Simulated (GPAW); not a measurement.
Two runs on CdCl2 (R-3m).

The database entry behind the starting cell has ideal inner coordinates that were not refined, so it need not match the best structure at ambient conditions.

Symmetry: R-3m, No. 166, trigonal system. Conventional cell: a = 3.850 Å, b = 3.850 Å, c = 17.460 Å, α = 90.00°, β = 90.00°, γ = 120.00°. Cd has 6 Cl at 2.66 Å nearest. Cl has 3 Cd at 2.66 Å nearest. Farther neighbours and most contacts between anions are not listed.

```xyz
3
Lattice="1.9250 1.1114 5.8200 -1.9250 1.1114 5.8200 0.0000 -2.2228 5.8200" Properties=species:S:1:pos:R:3 pbc="T T T"
Cd    0.0000    0.0000    0.0000
Cl    0.0000    0.0000    4.3650
Cl    0.0000    0.0000   13.0950
```

The cell and positions come from the Crystallography Open Database and are kept as given unless a step says otherwise.

The first (GPAW, G0W0 on LDA, PAW, 4×4×4 mesh, 116 bands, screening to 78 eV, Godby-Needs plasmon pole) moved the gap on the mesh from 3.07 eV to 5.11 eV.

Question: What gap does the second give (GPAW, G0W0 on LDA, extrapolated in the cutoff, PAW, 4×4×4 mesh, screening to 130 eV, Godby-Needs plasmon pole)?

5.25 eV, that is +0.14 eV from the first. 

These stock PAW sets were not made for GW.

In the G0W0, extrapolated in the cutoff run levels were corrected at 2 k points alone, so a gap called «on the mesh» is the least over those, and an edge elsewhere would be missed.

Measured cost of this study's runs, whether or not they are used above (GPAW, LDA, CdCl2, 3 atoms, cutoff 450 eV), all on 4 MPI ranks of Arm Neoverse V1, shared host:

| run | k-mesh | bands | screening cutoff | frequencies | wall time |
| --- | --- | --- | --- | --- | --- |
| SCF | 8×8×8 | – | – | – | 16 s |
| states at fixed density | 4×4×4 | 261 | – | – | 25 s |
| G0W0 | 4×4×4 | 116 | 78 eV | plasmon pole | 78 s |
| G0W0 | 4×4×4 | – | 130 eV | plasmon pole | 5.4 min |

Each time is that of one step. Some steps read the files of earlier runs, which need not all be listed here.

[Paths, hosts, dates, memory and timing lines, banners, echoed tables and standing remarks are left out of the program output.]

[Logs are printed without paths, hosts, clocks, repeated set-up lines and the standing remarks that a program may print on its own settings, such as how far it seeks lower states.]

[Runs of the session that timed out or met a known fault of the program may be left out.]

[Hosts, paths, dates, database ids (printed as entryN), source tags and the programs' standing remarks are cut or masked in the printed files.]
